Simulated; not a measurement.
# Preparing K2MoO4 (C2/m) as a host crystal

Aim: the runs on the perfect crystal K2MoO4 (C2/m) that a defect calculation needs first.

Main program and level: unnamed code; plane-wave PAW DFT, LDA; relaxation of the host's cell and atoms, in the first sound run; inputs show where later runs differ.

### Step 1. Set-up

Symmetry: C2/m, No. 12, monoclinic system. Conventional cell: a = 12.339 Å, b = 6.038 Å, c = 7.507 Å, α = 90.00°, β = 115.59°, γ = 90.00°. K has 8 O at 2.69 to 3.19 Å nearest. Nearest to K lie 8 O at 2.66 to 3.20 Å. Nearest to Mo lie 4 O at 1.77 Å. Nearest to O lie 1 Mo at 1.77 Å and 4 K at 2.76 to 2.91 Å. O has 1 Mo at 1.77 Å and 4 K at 2.66 to 3.19 Å nearest. Nearest to O lie 1 Mo at 1.77 Å and 4 K at 2.69 to 3.20 Å. Farther neighbours and most contacts between anions are not listed.

### Step 2. Host cell relaxation

Lattice and positions are set free, within the symmetry that the program keeps.

Input file cell/input.yaml:

```yaml
crystal:
  lattice:
    - [6.1692698, -3.0191839, 0.0]
    - [6.1692698, 3.0191839, 0.0]
    - [-3.2429558, 0.0, 6.7702858]
  atoms:
    - { symbol: K, position: [0.49067061, 0.49067061, 0.76537788] }
    - { symbol: K, position: [0.50932939, 0.50932939, 0.23462212] }
    - { symbol: K, position: [0.84479512, 0.84479512, 0.25107818] }
    - { symbol: K, position: [0.15520488, 0.15520488, 0.74892182] }
    - { symbol: Mo, position: [0.82429602, 0.82429602, 0.77403426] }
    - { symbol: Mo, position: [0.17570398, 0.17570398, 0.22596574] }
    - { symbol: O, position: [0.09630325, 0.61883502, 0.92456619] }
    - { symbol: O, position: [0.38116498, 0.90369675, 0.07543381] }
    - { symbol: O, position: [0.90369675, 0.38116498, 0.07543381] }
    - { symbol: O, position: [0.61883502, 0.09630325, 0.92456619] }
    - { symbol: O, position: [0.08794494, 0.08794494, 0.36048132] }
    - { symbol: O, position: [0.91205506, 0.91205506, 0.63951868] }
    - { symbol: O, position: [0.66786836, 0.66786836, 0.6178855] }
    - { symbol: O, position: [0.33213164, 0.33213164, 0.3821145] }
basis:
  ecutwfc: 420
  xc_grid: 2
hamiltonian:
  xc: lda
kpoints:
  mp_grid: { grid: [5, 5, 4] }
scf:
  occupations: { method: fixed }
  max_iter: 100
relax:
  f_tol: 0.005
  max_steps: 60
  cell: {}
output:
  forces: true
  stress: true
checkpoint:
  write: "../cell.run"
  compress: false
  write_wavefunctions: false
  write_every: 100000
```

Started as:

```bash
> dft run input.yaml --threads 4 --pin off --max-ram 7536MiB --backend cpu --events-out ev --progress --plain --runs-dir out
```

Numbers of over 12 decimals in the logs are rounded to 6 here.

The log of the run:

```text
[... repeated set-up lines and file paths are left out, and long positions are rounded to six places ...]
Engine: dft, x86_64-unknown-linux-gnu
Pseudopotentials: kind: paw
Pseudopotential: K, paw, valence charge 9, recommended cutoff 420 eV (normal), K.paw
Pseudopotential: Mo, paw, valence charge 14, recommended cutoff 420 eV (normal), Mo.paw
Pseudopotential: O, paw, valence charge 6, recommended cutoff 420 eV (normal), O.paw
Functional definition: SPW92
  exchange = slater_x
  correlation = pw_c
Crystal: 14 atoms, lattice volume = 252.209 Å³
Basis set: ecut = 420 eV, 4937 PW (Γ), exchange–correlation on 96×96×108 points (8 copies of the dense FFT grid, shifted against one another)
Bands: 70, of which v1, the nominal top of the filled ones, is band 56 counted from 1 (55 counted from 0)
Symmetry: 4 space group operations
Space group: C2/m (ITA 12), of the structure as read, at distance tolerance 6.3e-5 Å
k-points: 33 of 100
Non-local potential: K, projectors of the file, l = 0: 3, l = 1: 2, l = 2: 2
Non-local potential: Mo, projectors of the file, l = 0: 3, l = 1: 2, l = 2: 2, l = 3: 1
Non-local potential: O, projectors of the file, l = 0: 2, l = 1: 2, l = 2: 1
PAW form: soft (Blöchl's): semilocal exchange-correlation on the pseudo side does not see the compensation charge
PAW frozen core: K, regenerated for the run's functional, and the local potential with it (the file was generated under x = pbe(κ = 0.804, μ = 0.219515), c = pbe(β = 0.066725))
PAW frozen core: Mo, regenerated for the run's functional, and the local potential with it (the file was generated under x = pbe(κ = 0.804, μ = 0.219515), c = pbe(β = 0.066725))
PAW frozen core: O, regenerated for the run's functional, and the local potential with it (the file was generated under x = pbe(κ = 0.804, μ = 0.219515), c = pbe(β = 0.066725))
PAW one-centre angular grid: K, 110 points (default); XC on 64 Gauss nodes
PAW one-centre angular grid: Mo, 590 points (default); XC on 64 Gauss nodes
PAW one-centre angular grid: O, 110 points (default); XC on 64 Gauss nodes
Initial density: superposition of atomic densities (neutral atoms: chi_scale 0, normalization atom), corrected by the library's trained network
Initial wavefunctions: pseudopotential atomic-orbital guess
Functional: x = slater, c = lda
SCF iter   1: F=—  HF=-20122.240238 eV  |F-HF|=—  |Δ(HF+E_count)|=         —  Δρ=1.35e-2  dr2=4.25e-1  ethr=1.77e-3  ⟨swp⟩=4.9  Hψ=7674  notcnv=0  defer=360
preconditioner: auto → Resta (q_TF=auto, 2.383 Å⁻¹)  ε∞=4.0  [insulator: Δε(μ)=4.178 eV  Ē_g=12.664 eV  n_scr=60 (ndim 8)  ℏωp=21.9 eV  f_vac=0.110  ε∞_Penn≈4.0]
SCF iter   2: F=—  HF=-20122.162117 eV  |F-HF|=—  |Δ(HF+E_count)|=   7.81e-2  Δρ=6.92e-3  dr2=1.28e-1  ethr=3.79e-4  ⟨swp⟩=2.0  Hψ=4090  notcnv=0  defer=346
SCF iter   3: F=—  HF=-20122.139605 eV  |F-HF|=—  |Δ(HF+E_count)|=   2.25e-2  Δρ=2.58e-3  dr2=1.44e-2  ethr=1.14e-4  ⟨swp⟩=2.0  Hψ=2863  notcnv=0  defer=281
automatic band count: iteration 3 solves 67 bands in place of 70: the levels show a gap, and the empty bands left out lie too high to hold charge; the band table lists the bands solved (type scf.n_extra_bands for more)
SCF iter   4: F=—  HF=-20122.135860 eV  |F-HF|=—  |Δ(HF+E_count)|=   3.75e-3  Δρ=7.40e-4  dr2=1.34e-3  ethr=1.29e-5  ⟨swp⟩=2.1  Hψ=2847  notcnv=0  defer=297
SCF iter   5: F=—  HF=-20122.135651 eV  |F-HF|=—  |Δ(HF+E_count)|=   2.09e-4  Δρ=1.57e-4  dr2=6.83e-5  ethr=1.19e-6  ⟨swp⟩=2.0  Hψ=2669  notcnv=0  defer=232
SCF iter   6: F=—  HF=-20122.135810 eV  |F-HF|=—  |Δ(HF+E_count)|=   1.59e-4  Δρ=1.91e-4  dr2=9.49e-5  ethr=6.10e-8  ⟨swp⟩=2.0  Hψ=3572  notcnv=0  defer=223
SCF iter   7: F=—  HF=-20122.135799 eV  |F-HF|=—  |Δ(HF+E_count)|=   1.11e-5  Δρ=1.89e-5  dr2=9.34e-7  ethr=6.10e-8  ⟨swp⟩=2.0  Hψ=3299  notcnv=0  defer=223
SCF iter   8: F=-20122.135800 eV  HF=-20122.135800 eV  |F-HF|=3.95e-8  |Δ(HF+E_count)|=   6.26e-7  Δρ=5.52e-6  dr2=9.39e-8  ethr=8.93e-11  ⟨swp⟩=3.0  Hψ=8249  notcnv=0
SCF 1 converged in 8 iterations: F = -20122.135800 eV  dr2 = 9.39e-8
  greatest PAW one-centre occupation: 1.000 electrons in one spin orbital (limit 2), on the Mo atom at site 5 (counted from 0), in its partial waves of l = 0
relax step   1: F+E_penalty+E_count = -20122.13579971 eV  Δ(F+E_penalty+E_count) = +0.000e0 eV  max|allowed force component| = 1.194e-1 eV/Å  Δτ_max = 0.0000 Å  P = -2.925 GPa  Ω = 252.209 Å³  (8 SCF iters, dr2 threshold 1.00e-7 eV, accepted)
[... the SCF cycles and remarks between the steps are left out from here to the last step ...]
relax step   2: F+E_penalty+E_count = -20122.21512974 eV  Δ(F+E_penalty+E_count) = -7.933e-2 eV  max|allowed force component| = 2.499e-1 eV/Å  Δτ_max = 0.1203 Å  P = +2.851 GPa  Ω = 219.980 Å³  energy of the carried Pulay correction = +1.108e-1 eV  (8 SCF iters, dr2 threshold 1.40e-6 eV, rejected (line search))
relax step   3: F+E_penalty+E_count = -20122.33421321 eV  Δ(F+E_penalty+E_count) = -1.984e-1 eV  max|allowed force component| = 5.267e-2 eV/Å  Δτ_max = 0.0463 Å  P = -0.467 GPa  Ω = 236.613 Å³  energy of the carried Pulay correction = +5.181e-2 eV  (13 SCF iters, accepted)
relax step   4: F+E_penalty+E_count = -20122.33692690 eV  Δ(F+E_penalty+E_count) = -2.714e-3 eV  max|allowed force component| = 1.642e-1 eV/Å  Δτ_max = 0.0441 Å  P = +0.046 GPa  Ω = 235.713 Å³  energy of the carried Pulay correction = +5.490e-2 eV  (7 SCF iters, dr2 threshold 9.74e-7 eV, rejected (line search))
relax step   5: F+E_penalty+E_count = -20122.34459727 eV  Δ(F+E_penalty+E_count) = -1.038e-2 eV  max|allowed force component| = 1.776e-2 eV/Å  Δτ_max = 0.0211 Å  P = -0.006 GPa  Ω = 234.773 Å³  energy of the carried Pulay correction = +5.814e-2 eV  (12 SCF iters, accepted)
relax step   6: F+E_penalty+E_count = -20122.34433440 eV  Δ(F+E_penalty+E_count) = +2.629e-4 eV  max|allowed force component| = 8.157e-3 eV/Å  Δτ_max = 0.0077 Å  P = +0.008 GPa  Ω = 234.888 Å³  energy of the carried Pulay correction = +5.774e-2 eV  (7 SCF iters, dr2 threshold 1.97e-8 eV, accepted)
relax step   7: F+E_penalty+E_count = -20122.34435402 eV  Δ(F+E_penalty+E_count) = -1.962e-5 eV  max|allowed force component| = 3.018e-3 eV/Å  Δτ_max = 0.0026 Å  P = +0.000 GPa  Ω = 234.894 Å³  energy of the carried Pulay correction = +5.772e-2 eV  (7 SCF iters, dr2 threshold 4.16e-9 eV, accepted)
relax step   8: F+E_penalty+E_count = -20122.30354291 eV  Δ(F+E_penalty+E_count) = +4.081e-2 eV  max|allowed force component| = 3.002e-3 eV/Å  Δτ_max = 0.0000 Å  P = -0.300 GPa  Ω = 234.894 Å³  stress off target by 3.05e-1 GPa  SCF on the basis re-selected at this cell (its energy is not comparable with the rows above)  (8 SCF iters)
relax step   9: F+E_penalty+E_count = -20122.31082481 eV  Δ(F+E_penalty+E_count) = -7.282e-3 eV  max|allowed force component| = 8.184e-3 eV/Å  Δτ_max = 0.0051 Å  P = +0.000 GPa  Ω = 233.216 Å³  energy of the carried Pulay correction = +5.718e-3 eV  (7 SCF iters, dr2 threshold 2.33e-7 eV, accepted)
relax step  10: F+E_penalty+E_count = -20122.31083288 eV  Δ(F+E_penalty+E_count) = -8.072e-6 eV  max|allowed force component| = 3.197e-3 eV/Å  Δτ_max = 0.0025 Å  P = -0.001 GPa  Ω = 233.217 Å³  energy of the carried Pulay correction = +5.716e-3 eV  (7 SCF iters, dr2 threshold 4.19e-9 eV, accepted)
iter 1 solved again at ethr=1.39e-7 eV; its pass at ethr=3.10e-3 eV (dr2=1.55e-4 eV) is discarded
SCF iter   1: F=—  HF=-20122.305201 eV  |F-HF|=—  |Δ(HF+E_count)|=         —  Δρ=6.19e-5  dr2=1.45e-6  ethr=1.39e-7  ⟨swp⟩=3.0  Hψ=12932  notcnv=0  defer=396
SCF iter   2: F=—  HF=-20122.305134 eV  |F-HF|=—  |Δ(HF+E_count)|=   6.77e-5  Δρ=3.04e-5  dr2=7.98e-7  ethr=1.30e-9  ⟨swp⟩=2.0  Hψ=3438  notcnv=0  defer=333
SCF iter   3: F=—  HF=-20122.305134 eV  |F-HF|=—  |Δ(HF+E_count)|=   6.06e-9  Δρ=1.60e-5  dr2=1.90e-7  ethr=7.12e-10  ⟨swp⟩=2.0  Hψ=2666  notcnv=0  defer=333
SCF iter   4: F=—  HF=-20122.305134 eV  |F-HF|=—  |Δ(HF+E_count)|=   9.07e-9  Δρ=2.10e-6  dr2=3.79e-9  ethr=1.70e-10  ⟨swp⟩=2.0  Hψ=2712  notcnv=0  defer=333
SCF iter   5: F=-20122.305134 eV  HF=-20122.305134 eV  |F-HF|=4.73e-11  |Δ(HF+E_count)|=  4.73e-11  Δρ=2.02e-7  dr2=7.30e-11  ethr=1.00e-12  ⟨swp⟩=3.0  Hψ=8849  notcnv=0
SCF 11 converged in 5 iterations: F = -20122.305134 eV  dr2 = 7.30e-11
relax step  11: F+E_penalty+E_count = -20122.30513355 eV  Δ(F+E_penalty+E_count) = +5.699e-3 eV  max|allowed force component| = 3.156e-3 eV/Å  Δτ_max = 0.0000 Å  P = -0.024 GPa  Ω = 233.217 Å³  stress off target by 3.46e-2 GPa  SCF on the basis re-selected at this cell (its energy is not comparable with the rows above)  (5 SCF iters)
basis re-selected at this cell: Δ(F+E_penalty+E_count) = +5.699e-3 eV, ΔP = -0.023 GPa vs the last step (what re-selecting the basis moved, of the pressure what is left beyond the Pulay correction that the steps carried, after the strain that the cell walked [...]
SCF converged after 5 iterations
Free energy (F): -20122.305134 eV
Harris-Foulkes:  -20122.305134 eV  (|F-HF|=4.73e-11)
Internal energy: -20122.305134 eV  (E = F + TS)
E sigma→0 (E₀):  -20122.305134 eV
Fermi energy:    3.937695 eV
--- Per-component energies (eV) ---
  E_band       = -1002.759606
  E_kinetic    = 3286.526399
  E_local      = -8685.998664  (includes V_loc(G=0)·N_el)
  E_nonlocal   = 753.502469
  E_hartree    = 3102.162632
  E_xc         = -1473.671074
  E_vxc        = -1853.216034  (∫ρ·V_xc dr)
  E_paw        = -10323.719316  (= ΣΔE_a)
  E_vpaw       = -707.919218  (= ΣTr[D̂ρ^β])
  E_aug_tail   = 0.020049  (compensation charges beyond the density's cutoff)
  E_ewald      = -6783.878635
  E_core_change = 2.751004  (= ΣΔE_core)
  E_smearing   = -0.000000  (= −TS)
  E_closure    = 0.000000  (closes the sum)
  Σ components = -20122.305134   (vs F -20122.305134, Δ=0.00e0)
--- Forces (eV/Å), atoms counted from 1 ---
  atom   1  K     -0.00009917    -0.00000000    -0.00044347
  atom   2  K      0.00009917     0.00000000     0.00044347
  atom   3  K     -0.00038269    -0.00000000     0.00037322
  atom   4  K      0.00038269     0.00000000    -0.00037322
  atom   5  Mo     0.00061009    -0.00000000     0.00315605
  atom   6  Mo    -0.00061009     0.00000000    -0.00315605
  atom   7  O      0.00005692     0.00127916    -0.00119360
  atom   8  O     -0.00005692     0.00127916     0.00119360
  atom   9  O     -0.00005692    -0.00127916     0.00119360
  atom  10  O      0.00005692    -0.00127916    -0.00119360
  atom  11  O      0.00005179     0.00000000     0.00062657
  atom  12  O     -0.00005179    -0.00000000    -0.00062657
  atom  13  O     -0.00051806     0.00000000    -0.00115451
  atom  14  O      0.00051806    -0.00000000     0.00115451
  max |Σ_I F_I| component: 2.17e-19 eV/Å
--- Stress (GPa, compression-positive) ---
       -0.017916       0.000000       0.008700
        0.000000      -0.034628      -0.000000
        0.008700      -0.000000      -0.020328
  P = ⅓ Tr σ = -0.0243 GPa (-0.243 kbar)
--- Relaxed structure (9 steps of the walk, 7 accepted, 2 SCFs on fresh bases) ---
  F+E_penalty+E_count = -20122.30513355 eV   max|allowed force component| = 3.156e-3 eV/Å   (the final SCF, on the basis selected at the relaxed cell)
  cell:  # Å, volume = 233.2172 Å³
    - [6.010365, -2.936089, 0.013416]
    - [6.010365, 2.936089, 0.013416]
    - [-3.144703, 0.0, 6.600837]
  atoms:
    - { symbol: K, position: [0.489974, 0.489974, 0.763658] }
    - { symbol: K, position: [0.510026, 0.510026, 0.236342] }
    - { symbol: K, position: [0.844367, 0.844367, 0.252612] }
    - { symbol: K, position: [0.155633, 0.155633, 0.747388] }
    - { symbol: Mo, position: [0.824994, 0.824994, 0.776399] }
    - { symbol: Mo, position: [0.175006, 0.175006, 0.223601] }
    - { symbol: O, position: [0.102860, 0.614399, 0.930216] }
    - { symbol: O, position: [0.385601, 0.897140, 0.069784] }
    - { symbol: O, position: [0.897140, 0.385601, 0.069784] }
    - { symbol: O, position: [0.614399, 0.102860, 0.930216] }
    - { symbol: O, position: [0.084723, 0.084723, 0.360630] }
    - { symbol: O, position: [0.915277, 0.915277, 0.639370] }
    - { symbol: O, position: [0.665540, 0.665540, 0.616954] }
    - { symbol: O, position: [0.334460, 0.334460, 0.383046] }
```

It took 81 s on 4 threads of AMD EPYC 7R43, shared host; peak memory 1 GiB; 5.2 min of CPU time.

The steps of the relaxation:

```
step  energy less that of the first step (eV)  largest force component (eV/Å)  pressure (GPa)  volume (Å³)
   1                                   0.0000                          0.1194           -2.92       252.21
   2                                  -0.0793                          0.2499            2.85       219.98
   3                                  -0.1984                          0.0527           -0.47       236.61
   4                                  -0.2011                          0.1642            0.05       235.71
   5                                  -0.2088                          0.0178           -0.01       234.77
   6                                  -0.2085                          0.0082            0.01       234.89
   7                                  -0.2086                          0.0030            0.00       234.89
   8                                  -0.1677                          0.0030           -0.30       234.89
   9                                  -0.1750                          0.0082            0.00       233.22
  10                                  -0.1750                          0.0032            0.00       233.22
 11*                                  -0.1693                          0.0032           -0.02       233.22
```

Relaxation steps marked * repeat the geometry before them on a plane-wave basis chosen anew for their cell, so energy and pressure can jump there. The log counts 2 steps on a newly chosen plane-wave basis, not all of them marked here; energy and pressure can jump at such steps. Relaxation steps 2, 4 were tried and not accepted.

Forces are held to the 4 operations that the run works with; a distortion that breaks them can't arise in this run.

```csv
cell as run,before,after,change
a (Å),6.868,6.689,-2.6 %
b (Å),6.868,6.689,-2.6 %
c (Å),7.507,7.312,-2.6 %
α (°),112.83,112.62,-0.2 %
β (°),112.83,112.62,-0.2 %
γ (°),52.15,52.07,-0.2 %
volume (Å³/atom),18.01,16.66,-7.5 %
```

The atoms that moved most (Å, as changes of fractional coordinates times the final cell):

```csv
atom,dx,dy,dz,length
O7,-0.005,-0.032,0.037,0.050
O10,-0.005,0.032,0.037,0.050
O9,0.005,0.032,-0.037,0.050
O8,0.005,-0.032,-0.037,0.050
O11,-0.039,0.000,0.001,0.039
O12,0.039,0.000,-0.001,0.039
O14,0.025,0.000,0.006,0.026
O13,-0.025,0.000,-0.006,0.026
```

Numbers from this step:

* pressure: -0.02429 GPa

The relaxation ends with a largest force component of 0.0032 eV/Å and a pressure of -0.02 GPa.

### Step 3. Primitive cell on a dense mesh

A dense mesh gives the host's converged energy, against which the supercell's sampling is tested.

This step: plane-wave PAW DFT, LDA; single point of the host's primitive cell on a dense mesh.

Input file dense/input.yaml:

```yaml
crystal:
  lattice:
    - [6.010364933, -2.9360891207, 0.013415535]
    - [6.010364933, 2.9360891207, 0.013415535]
    - [-3.1447029296, 0.0, 6.6008372017]
  atoms:
    - { symbol: K, position: [0.4899741259, 0.4899741259, 0.7636579246] }
    - { symbol: K, position: [0.5100258741, 0.5100258741, 0.2363420754] }
    - { symbol: K, position: [0.8443668631, 0.8443668631, 0.2526124434] }
    - { symbol: K, position: [0.1556331369, 0.1556331369, 0.7473875566] }
    - { symbol: Mo, position: [0.8249937457, 0.8249937457, 0.7763987139] }
    - { symbol: Mo, position: [0.1750062543, 0.1750062543, 0.2236012861] }
    - { symbol: O, position: [0.1028598497, 0.6143993555, 0.9302163418] }
    - { symbol: O, position: [0.3856006445, 0.8971401503, 0.0697836582] }
    - { symbol: O, position: [0.8971401503, 0.3856006445, 0.0697836582] }
    - { symbol: O, position: [0.6143993555, 0.1028598497, 0.9302163418] }
    - { symbol: O, position: [0.0847230159, 0.0847230159, 0.3606297202] }
    - { symbol: O, position: [0.9152769841, 0.9152769841, 0.6393702798] }
    - { symbol: O, position: [0.6655396225, 0.6655396225, 0.6169542683] }
    - { symbol: O, position: [0.3344603775, 0.3344603775, 0.3830457317] }
basis:
  ecutwfc: 420
  xc_grid: 2
hamiltonian:
  xc: lda
kpoints:
  mp_grid: { grid: [5, 5, 4] }
scf:
  occupations: { method: fermi_dirac, width: 0.01 }
  max_iter: 80
```

The log of the run:

```text
[...]
Crystal: 14 atoms, lattice volume = 233.217 Å³
Basis set: ecut = 420 eV, 4539 PW (Γ), exchange–correlation on 90×90×100 points (8 copies of the dense FFT grid, shifted against one another)
Bands: 70, of which v1, the nominal top of the filled ones, is band 56 counted from 1 (55 counted from 0)
Symmetry: 4 space group operations
[...]
k-points: 33 of 100
[...]
SCF iter   1: F=—  HF=-20122.412341 eV  |F-HF|=—  |Δ(HF+E_count)|=         —  Δρ=1.44e-2  dr2=4.37e-1  ethr=1.77e-3  ⟨swp⟩=6.0  Hψ=9331  notcnv=0  defer=7
[...]
SCF iter   8: F=-20122.305134 eV  HF=-20122.305133 eV  |F-HF|=5.96e-8  |Δ(HF+E_count)|=   4.64e-7  Δρ=6.14e-6  dr2=1.05e-7  ethr=2.08e-10  ⟨swp⟩=2.2  Hψ=4131  notcnv=0
SCF 1 converged in 8 iterations: F = -20122.305134 eV  dr2 = 1.05e-7
[...]
SCF converged after 8 iterations
Free energy (F): -20122.305134 eV
[...]
Internal energy: -20122.305134 eV  (E = F + TS)
E sigma→0 (E₀):  -20122.305134 eV
Fermi energy:    6.118059 eV
[...]
```

The job ended after 5.4 s (4 threads; peak memory 0.91 GiB).

(Continued in part 2 of 3.)

[Logs are printed without paths, hosts, clocks, repeated set-up lines and the standing remarks that a program may print on its own settings, such as how far it seeks lower states.]

[Hosts, paths, dates, database ids (printed as entryN), source tags and the programs' standing remarks are cut or masked in the printed files.]

[Runs of the host that timed out are not shown.]

[For some hosts the program warned that the k-mesh of the response run may be too coarse for force constants and the static dielectric constant; such warnings are not always shown.]
